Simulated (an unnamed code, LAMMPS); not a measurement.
# Glassy 58SiO2-21B2O3-11Na2O-11K2O (mol %) (65 atoms): a short ab initio trajectory

Aim: follow glassy 58SiO2-21B2O3-11Na2O-11K2O (mol %) (65 atoms) for a short time with forces from DFT, then look at structure and electrons in the last frame.

Program: the unnamed code. Level of theory: Kohn-Sham DFT, PBE, PAW (set soft_2), plane waves. Results are calculated unless marked as measured.

Most raw output is cut from this account.

## 1. The structure

The cell holds 65 atoms: 11 Si, 8 B, 4 Na, 4 K and 38 O. Cell: a = 9.639 Å, b = 9.639 Å, c = 9.639 Å, α = 90.0°, β = 90.0°, γ = 90.0°. 65 atoms (11 Si, 8 B, 4 Na, 4 K, 38 O) placed at random at 2.27 g/cm³, melted at 3000 K for 20 ps at fixed volume with the Buckingham and Coulomb pair potential of Guillot and Sator (Geochim. Cosmochim. Acta 71, 1249 (2007)) with the boron terms of Wang et al. (J. Non-Cryst. Solids 498, 294 (2018)). Quenched from 3000 K to 300 K at 20 K/ps and fixed volume, held 10 ps at zero pressure.

What the set-up can't give: The quench rate of 20 K/ps is many orders above laboratory rates, so the cell is likely richer in defects and strain than a real sample. The starting topology of bonds comes from the classical model, and needn't be the one that DFT or experiment would give. The Brillouin zone is sampled at Γ only, in a cell whose shortest periodic width is 10 Å.

## 2. The classical run that made the cell

A classical potential makes the cell.

This step: classical MD, Buckingham and Coulomb pair potential of Guillot and Sator (Geochim. Cosmochim. Acta 71, 1249 (2007)) with the boron terms of Wang et al. (J. Non-Cryst. Solids 498, 294 (2018)) (LAMMPS 22 Jul 2025 - Update 4).

File in.lmp:

```
# melt-quench of Si11B8Na4K4O38
units metal
atom_style charge
boundary p p p
region box block 0 9.7077 0 9.7077 0 9.7077
create_box 5 box
mass 1 28.0850   # Si
mass 2 10.8100   # B
mass 3 22.9898   # Na
mass 4 39.0983   # K
mass 5 15.9990   # O
create_atoms 1 random 11 94701 NULL overlap 1.5 maxtry 2000
create_atoms 2 random 8 94708 NULL overlap 1.5 maxtry 2000
create_atoms 3 random 4 94715 NULL overlap 1.5 maxtry 2000
create_atoms 4 random 4 94722 NULL overlap 1.5 maxtry 2000
create_atoms 5 random 38 94729 NULL overlap 1.5 maxtry 2000
pair_style buck/coul/long 9.0
pair_coeff * * 0.0 1.0 0.0
pair_coeff 1 5 50306.10 0.161 46.2978   # Si-O
pair_coeff 2 5 206941.81 0.124 35.0018   # B-O
pair_coeff 3 5 120303.80 0.17 0   # Na-O
pair_coeff 4 5 2284.77 0.29 0   # K-O
pair_coeff 5 5 9022.79 0.265 85.0921   # O-O
pair_coeff 2 2 484.40 0.35 0.0   # B-B
pair_coeff 1 2 337.70 0.29 0.0   # Si-B
set type 1 charge 1.89
set type 2 charge 1.4175
set type 3 charge 0.4725
set type 4 charge 0.4725
set type 5 charge -0.945
kspace_style pppm 1.0e-4
neigh_modify delay 0 every 1 check yes
thermo_style custom step time temp pe press density
thermo_modify norm yes
# [... 17 lines left out ...]
fix md all nvt temp 3000 300 0.1
run 135000 post no
unfix md
thermo 3333
fix md all npt temp 300 300 0.1 iso 0 0 1
run 10000 post no
unfix md
write_dump all custom glass.dump id type xs ys zs modify sort id
```

The run is started by

```
> lmp -in in.lmp -log none -nocite
```

## 3. Single point at the start

A single point comes first, to see the forces before anything moves.

File input.yaml:

```yaml
crystal:
  lattice:
    - [9.63941, 0.0, 0.0]
    - [0.0, 9.63941, 0.0]
    - [0.0, 0.0, 9.63941]
  atoms:
    - { symbol: Si, position: [0.48968, 0.05732, 0.20864] }
    - { symbol: Si, position: [0.17665, 0.14212, 0.30252] }
    - { symbol: Si, position: [0.88798, 0.84003, 0.54668] }
    - { symbol: Si, position: [0.71051, 0.09247, 0.61127] }
    - { symbol: Si, position: [0.15868, 0.99773, 0.60312] }
    - { symbol: Si, position: [0.49841, 0.37141, 0.85606] }
    - { symbol: Si, position: [0.72884, 0.72256, 0.06524] }
    - { symbol: Si, position: [0.80943, 0.03127, 0.93548] }
[... 53 atom lines left out ...]
    - { symbol: O, position: [0.55216, 0.04308, 0.60734] }
    - { symbol: O, position: [0.43042, 0.76825, 0.94091] }
    - { symbol: O, position: [0.58701, 0.1937, 0.2213] }
    - { symbol: O, position: [0.62005, 0.7595, 0.46123] }
kpoints:
  mp_grid: { grid: [1, 1, 1] }
hamiltonian:
  xc: pbe
scf:
  occupations: { method: fixed }
output:
  forces: true
  stress: true
```

The run is started by

```
> dft run input.yaml --threads 4 --pin off --max-ram 8192MiB --backend cpu --events-out ev --progress --plain --runs-dir out
```

It took 4.6 s on 4 threads of Arm Neoverse V2, shared host; peak memory 0.99 GiB; 17 s of CPU time.

Read from the output:

| Property | Result |
| --- | --- |
| free energy | -41959.0501 eV |
| free energy per atom | -645.5238 eV/atom |
| SCF cycles | 9 |
| pressure | -2.254 GPa |
| r.m.s. force component | 1.159 eV/Å |
| longest force | 3.849 eV/Å |
| Fermi energy | 4.283 eV |

The r.m.s. force component of 1.2 eV/Å and the pressure of -2.3 GPa set the starting point.

Length of the force by element:

```csv
element,coordination,atoms,mean length of the force (eV/Å),spread,least,most
B,all,8,2.82,0.719,1.33,3.85
K,all,4,0.960,0.111,0.768,1.04
Na,all,4,0.840,0.328,0.300,1.18
O,all,38,1.54,0.663,0.113,2.98
Si,all,11,2.62,0.678,1.36,3.60
```

## 4. Dynamics started at 300 K

Without a thermostat the total energy must stay constant, which tests forces and time step. The time step is 1.0 fs.

input.yaml, as its differences from that of step 3:

```diff
@@ -16 +16,8 @@
   stress: true
+md:
+  timestep: 1.0
+  n_steps: 652
+  ensemble: nve
+  temperature: 300
+  initial_velocities: maxwell_boltzmann
+  seed: 8467
```

Elapsed: 32 min, on 4 threads; peak memory 1.1 GiB; 2 h of CPU time.

The program notes that the SCF threshold is loose for the stress and it switched symmetry off.

The trajectory, sampled:

```csv
time (fs),T (K),potential (meV/atom),conserved (meV/atom)
0.0,300,0.0,0.00
43.0,614,-40.0,-0.14
87.0,553,-32.3,-0.04
130.0,598,-38.0,-0.08
174.0,598,-38.0,-0.14
217.0,607,-39.2,-0.09
261.0,585,-36.3,-0.10
304.0,605,-39.0,-0.10
348.0,612,-39.9,-0.12
391.0,520,-28.0,-0.09
435.0,542,-30.8,-0.08
478.0,658,-45.8,-0.18
522.0,555,-32.6,-0.08
565.0,501,-25.6,-0.09
609.0,546,-31.5,-0.12
652.0,560,-33.2,-0.10
```

Mean square displacement from the first frame to the last: Si 0.063 Å², B 0.21 Å², Na 1.4 Å², K 1.3 Å², O 0.18 Å².

Table of mean square displacement by time lag:

```csv
time lag (fs),B (Å²),K (Å²),Na (Å²),O (Å²),Si (Å²)
1,1.2e-4,4.6e-5,1.2e-4,8.0e-5,4.4e-5
14,0.0152,0.00904,0.0236,0.0133,0.00697
28,0.0240,0.0357,0.0915,0.0381,0.0172
41,0.0298,0.0748,0.186,0.0629,0.0252
55,0.0415,0.130,0.309,0.0872,0.0343
68,0.0524,0.191,0.431,0.106,0.0413
82,0.0582,0.264,0.560,0.123,0.0474
95,0.0639,0.335,0.667,0.136,0.0523
109,0.0684,0.414,0.760,0.148,0.0570
122,0.0734,0.486,0.821,0.157,0.0613
136,0.0756,0.562,0.860,0.165,0.0658
149,0.0747,0.627,0.873,0.171,0.0696
163,0.0786,0.694,0.864,0.178,0.0738
177,0.0808,0.757,0.836,0.185,0.0771
190,0.0783,0.814,0.798,0.190,0.0791
204,0.0793,0.875,0.747,0.195,0.0813
217,0.0830,0.934,0.697,0.199,0.0831
231,0.0833,0.998,0.642,0.204,0.0845
244,0.0845,1.06,0.595,0.206,0.0849
258,0.0885,1.12,0.549,0.206,0.0839
271,0.0904,1.18,0.515,0.202,0.0821
285,0.0870,1.25,0.487,0.196,0.0788
298,0.0886,1.31,0.471,0.190,0.0755
312,0.0870,1.37,0.467,0.183,0.0720
326,0.0841,1.44,0.479,0.176,0.0680
```

Over the second half of 652 fs the temperature averages 564 K with swings of 39 K r.m.s. The conserved energy stays within 0.18 meV/atom, peak to peak. From first frame to last Na has the largest mean square displacement, 1.4 Å² at the end; the farthest move is 1.68 Å. The mean temperature of 564 K lies well off the 300 K of the input: without a thermostat, the energy that the start releases heats the cell. The run spans 0.65 ps, too short for its means to be equilibrium values.

## 5. Local order late in the run

The g(r) is a mean over the second half; what follows it is taken at the last frame.

Bonds before and after, by the cutoffs listed below:

```csv
pair,bonds before,bonds after,mean before (Å),mean after (Å),spread before (Å),spread after (Å)
O-Si,44,44,1.638,1.640,0.029,0.048
O-B,29,28,1.455,1.452,0.052,0.100
O-K,19,23,3.139,2.956,0.126,0.226
```

Density 2.32 g/cm³, 13.78 Å³ an atom.

Mean of 14 frames. Pair distribution functions g(r), in bins of 0.2 Å:

```csv
r (Å),total,O-O,O-Si,O-B,O-K,O-Na,Si-Si
1.20,0.02,0.00,0.00,0.15,0.00,0.00,0.00
1.40,1.71,0.00,0.00,11.94,0.00,0.00,0.00
1.60,2.89,0.00,12.11,3.46,0.00,0.00,0.00
1.80,0.36,0.00,1.73,0.13,0.00,0.00,0.00
2.00,0.03,0.00,0.02,0.00,0.00,0.44,0.00
2.20,0.29,0.32,0.00,0.00,0.00,2.54,0.00
2.40,0.97,2.33,0.00,0.00,0.32,1.93,0.00
2.60,1.35,3.07,0.00,0.00,1.13,1.46,0.00
2.80,1.21,2.00,0.01,0.18,1.69,1.02,0.42
3.00,0.85,0.52,0.33,0.77,1.38,0.91,3.35
3.20,0.98,0.66,0.78,1.47,1.21,0.92,3.54
3.40,0.94,0.73,1.19,1.19,0.99,0.77,0.11
3.60,1.03,0.69,1.40,1.35,0.96,0.78,0.00
3.80,1.15,0.76,1.77,1.67,0.97,0.75,0.46
4.00,1.21,0.67,1.88,1.73,0.97,1.21,1.29
4.20,1.08,0.79,1.68,1.05,1.11,0.84,0.72
4.40,0.98,1.02,0.96,0.81,0.82,1.11,1.41
4.60,0.99,1.34,0.59,0.69,0.85,1.07,1.27
```

Bonds by pair of elements; cutoffs follow the first minimum of g(r), held within bounds set by covalent radii, and pairs that aren't listed don't count as bonded:

```csv
pair A-B,cutoff (Å),bonds,mean length (Å),spread (Å),shortest (Å),B about A,A about B
O-Si,2.16,44,1.64,0.048,1.52,1.16,4
O-B,1.83,28,1.45,0.1,1.32,0.737,3.5
O-K,3.48,23,2.96,0.226,2.57,0.605,5.75
O-Na,2.77,17,2.35,0.15,2.04,0.447,4.25
```

The cutoff for O-Na falls short of the minimum of g(r), so counts run low and odd coordinations can be artefacts.

How many atoms have how many bonded neighbours:

```csv
element,mean,2,3,4,5,6,8
B,3.5,0,4,4,0,0,0
K,5.75,0,0,1,1,1,1
Na,4.25,1,0,1,1,1,0
O,2.95,12,17,8,1,0,0
Si,4,0,0,11,0,0,0
```

Bond angles (no mean is given where the spread exceeds 20°):

```csv
angle,count,mean (°),spread (°)
O-Si-O,66,109,7.9
O-K-O,59,-,-
O-B-O,36,113,8.1
O-Na-O,32,-,-
K-O-Si,26,109,15.8
```

Oxygen atoms by the number of network formers (Si, P, Ge, B, Al, As, Ga) bound to them:

```csv
network formers bound to O,O atoms,per cent
0,0,0
1,4,10.5
2,34,89.5
```

Network units: each former by its oxygen neighbours and how many of them bridge to another former:

```csv
former,O neighbours,bridging O,atoms
Si,4,3,3
Si,4,4,8
B,3,2,1
B,3,3,3
B,4,4,4
```

Bond length by coordination (bonds to H left out):

```csv
element,coordination,atoms,mean bond length (Å)
B,3,4,1.38
B,4,4,1.51
K,4,1,2.93
K,5,1,2.94
K,6,1,2.92
K,8,1,3.00
Na,2,1,2.21
Na,4,1,2.3
Na,5,1,2.40
Na,6,1,2.38
O,2,12,1.52
O,3,17,2.02
O,4,8,2.15
O,5,1,2.44
```

Rings of the network by King's shortest-path rule, up to 12 atoms, one path for each pair of neighbours; H, halogens, alkali and alkaline-earth atoms are left out, and the last column divides by all other atoms, bonded or not:

```csv
ring size (atoms),rings,per network atom
8,2,0.035
10,4,0.07
12,15,0.263
```

First main peaks of g(r), for some of the pairs, lie near 2.6 Å (O-O), 1.6 Å (O-Si), 1.4 Å (O-B), 2.8 Å (O-K), 2.3 Å (O-Na) and 3.1 Å (Si-Si). The O-Si-O angle averages 109° with a spread of 8°. 90 % of the oxygens bridge two formers (Si and B) and 10 % are non-bridging. The commonest Si unit has 4 oxygens, 4 of them shared with other formers (8 of 11 atoms). Rings of 12 atoms are the most common (71 % of those counted); sizes run from 8 to 12, where the search stops.

## 6. Single point at the last frame

The last frame is solved again with fuller output, to read the electronic structure of a thermally displaced geometry.

File input.yaml:

```yaml
crystal:
  lattice:
    - [9.63941, 0.0, 0.0]
    - [0.0, 9.63941, 0.0]
    - [0.0, 0.0, 9.63941]
  atoms:
    - { symbol: Si, position: [0.47296, 0.04597, 0.2232] }
    - { symbol: Si, position: [0.19649, 0.16539, 0.32174] }
    - { symbol: Si, position: [0.90194, 0.83962, 0.56532] }
    - { symbol: Si, position: [0.71258, 0.075, 0.63277] }
    - { symbol: Si, position: [0.16857, 0.00238, 0.60242] }
    - { symbol: Si, position: [0.48526, 0.36218, 0.85848] }
    - { symbol: Si, position: [0.73505, 0.7022, 0.02722] }
    - { symbol: Si, position: [0.81535, 0.0107, 0.93601] }
[... 53 atom lines left out ...]
    - { symbol: O, position: [0.55212, 0.01221, 0.62233] }
    - { symbol: O, position: [0.37221, 0.74891, 0.9264] }
    - { symbol: O, position: [0.61156, 0.15344, 0.21555] }
    - { symbol: O, position: [0.61722, 0.75827, 0.47564] }
kpoints:
  mp_grid: { grid: [1, 1, 1] }
hamiltonian:
  xc: pbe
scf:
  occupations: { method: fixed }
output:
  forces: true
  stress: true
  populations: true
  dos:
    method: { smearing: { sigma: 0.08 } }
    de: 0.1
    projected: { site_lists: { B: [B], K: [K], Na: [Na], O: [O], Si: [Si] } }
  eigenvalues: true
  write_density: true
  write_potential: true
  volumetric_format: npy
  elf: true
```

Run time: 8.1 s. Hardware: 4 threads; peak memory 1.1 GiB; 30 s of CPU time.

The program notes that the exchange-correlation potential is rough where the density is thin.

Read from the output:

```
free energy                                      : -41961.2073 eV
free energy per atom                             : -645.5570 eV/atom
SCF cycles                                       : 9
pressure                                         : 0.6969 GPa
r.m.s. force component                           : 1.017 eV/Å
longest force                                    : 4.207 eV/Å
Fermi energy                                     : 2.974 eV
gap (highest filled to lowest empty level) : 3.709 eV
spilling of the projection                       : 0.00991
```

Length of the force by element:

```csv
element,coordination,atoms,mean length of the force (eV/Å),spread,least,most
B,all,8,1.97,0.618,0.786,2.82
K,all,4,0.326,0.0895,0.226,0.456
Na,all,4,0.813,0.510,0.368,1.68
O,all,38,1.39,0.675,0.441,2.97
Si,all,11,2.40,0.924,0.852,4.21
```

Löwdin charges by element (they lack the spilled electrons, 0.056 e an atom on average):

```csv
element,coordination,atoms,mean charge (e),spread,least,most
B,all,8,0.598,0.0348,0.534,0.651
K,all,4,0.878,0.0035,0.872,0.882
Na,all,4,0.820,0.0152,0.796,0.837
O,all,38,-0.703,0.139,-0.982,-0.391
Si,all,11,1.71,0.0477,1.64,1.77
```

Density of states as counts of states in windows of 1 eV (from the Fermi level), total and the larger projections:

```csv
from (eV),to (eV),total,O p,Si p,K p
-14,-13,0.0,0.0,0.0,0.0
-13,-12,20.9,0.1,0.0,20.7
-12,-11,3.1,0.0,0.0,3.0
-11,-10,0.0,0.0,0.0,0.0
-10,-9,6.4,4.3,0.2,0.0
-9,-8,11.6,7.9,0.5,0.0
-8,-7,13.4,9.4,1.0,0.0
-7,-6,16.9,12.3,2.1,0.0
-6,-5,17.9,13.2,2.0,0.0
-5,-4,19.0,14.6,1.2,0.0
-4,-3,31.6,26.7,1.5,0.0
-3,-2,39.7,36.3,1.0,0.0
-2,-1,36.2,34.0,0.6,0.0
-1,0,34.6,33.2,0.4,0.0
0,1,0.6,0.6,0.0,0.0
1,3,0.0,0.0,0.0,0.0
3,4,2.0,0.1,0.0,0.0
4,5,0.0,0.0,0.0,0.0
```

The curve was stored every 0.100 eV, coarse against its broadening of 0.08 eV, so these counts are rough.

With fixed occupations the program's Fermi level is the highest filled level; weight inside the gap is the broadening of levels at its edges.

Between -26 and -14 eV lie 100 more states.

The stored curve holds about 352 of the 368 electrons; the rest, give or take the few that broadening carries across the Fermi level, lie in deeper levels below its range.

The levels nearest the highest filled one (over half full), pooled over k-points and spins:

```csv
level less the highest filled one (eV),occupation
-0.443,2
-0.347,2
-0.207,2
-0.156,2
-0.0331,2
0,2
3.71,0
5.19,0
5.32,0
5.57,0
5.86,0
5.98,0
```

(Continued in part 2 of 2.)

[Logs are printed without paths, hosts, clocks, repeated set-up lines and the standing remarks that a program may print on its own settings, such as how far it seeks lower states.]

[Hosts, paths, dates, database ids (printed as entryN), source tags and the programs' standing remarks are cut or masked in the printed files.]
